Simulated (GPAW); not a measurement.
```cif
data_k2te
_symmetry_space_group_name_H-M 'Fm-3m'
_symmetry_Int_Tables_number 225
_cell_length_a 8.1520
_cell_length_b 8.1520
_cell_length_c 8.1520
_cell_angle_alpha 90.000
_cell_angle_beta 90.000
_cell_angle_gamma 90.000
_cell_volume 541.74
loop_
_atom_site_label
_atom_site_type_symbol
_atom_site_symmetry_multiplicity
_atom_site_Wyckoff_symbol
_atom_site_fract_x
_atom_site_fract_y
_atom_site_fract_z
_atom_site_occupancy
K1 K 8 c 0.25000 0.75000 0.75000 1
Te1 Te 4 a 0.00000 0.00000 0.00000 1
_calc_subject 'How the form of the self-energy moves the gap of K2Te (Fm-3m)'
_calc_method 'DFT, LDA, plane waves, PAW (and 3 further levels or steps)'
_calc_program 'GPAW 26.7.0'
_calc_settings_of_one_run 'cutoff 450 eV, GPAW PAW setups 1.2.1 data release, 2×2×2 k-mesh, nbands 465'
_calc_notes 'The database entry behind the starting cell differs from later determinations by our own check (0.1 to 0.3 % short, probably kX units). The cell and positions come from the Crystallography Open Database and are kept as given unless a step says otherwise. Limits: no spin-orbit coupling. Bands and cutoff are finite, so the gap is not at the basis limit. The miss can reach some tenths of an eV and take either sign; the mesh is an error of its own. The program warns of a poor linear fit in the extrapolation of some level, so the extrapolated values are rough. The 2×2×2 mesh is coarse for this cell, which bears on the long-range parts of exchange and screening.'
_calc_g0w0_godby_needs_plasmon_pole '3.486 eV'
_calc_one_shot_hse06 '2.946 eV'
_calc_g0w0_extrapolated_in_the_cutoff '3.668 eV'
_calc_one_shot_hartree_fock '8.093 eV'
_calc_g0w0_full_frequency_hilbert_transform '3.451 eV'
_calc_known_limits 'not at the basis limit; no spin-orbit coupling; coarse k mesh'
```

Wall times in the study that this comes from, which may hold more runs than are used here (GPAW, K2Te, 3 atoms, cutoff 450 eV), on shared hosts:

| run | level | k-mesh | bands | screening cutoff | frequencies | hardware | wall time |
| --- | --- | --- | --- | --- | --- | --- | --- |
| SCF | LDA | 6×6×6 | – | – | – | 4 MPI ranks of Arm Neoverse V1 | 12 s |
| states at fixed density | LDA | 2×2×2 | 465 | – | – | 3 MPI ranks of Arm Neoverse V1 | 31 s |
| G0W0 | LDA | 2×2×2 | 211 | 78 eV | plasmon pole | 4 MPI ranks of Arm Neoverse V1 | 17 s |
| hybrid levels | HSE06 on LDA | 2×2×2 | – | – | – | 4 MPI ranks of Arm Neoverse V1 | 3.2 s |
| G0W0 | LDA | 2×2×2 | – | 130 eV | plasmon pole | 4 MPI ranks of Arm Neoverse V1 | 2.1 min |
| hybrid levels | Hartree-Fock on LDA | 2×2×2 | – | – | – | 4 MPI ranks of Arm Neoverse V1 | 3.2 s |
| G0W0 | LDA | 2×2×2 | 211 | 78 eV | full frequency | 4 MPI ranks of Arm Neoverse V1 | 59 s |

Each time is that of one step. Some steps read the files of earlier runs, which need not all be listed here.

[Paths, hosts, dates, memory and timing lines, banners, echoed tables and standing remarks are left out of the program output.]

[Logs are printed without paths, hosts, clocks, repeated set-up lines and the standing remarks that a program may print on its own settings, such as how far it seeks lower states.]

[Runs of the session that timed out or met a known fault of the program may be left out.]

[Hosts, paths, dates, database ids (printed as entryN), source tags and the programs' standing remarks are cut or masked in the printed files.]
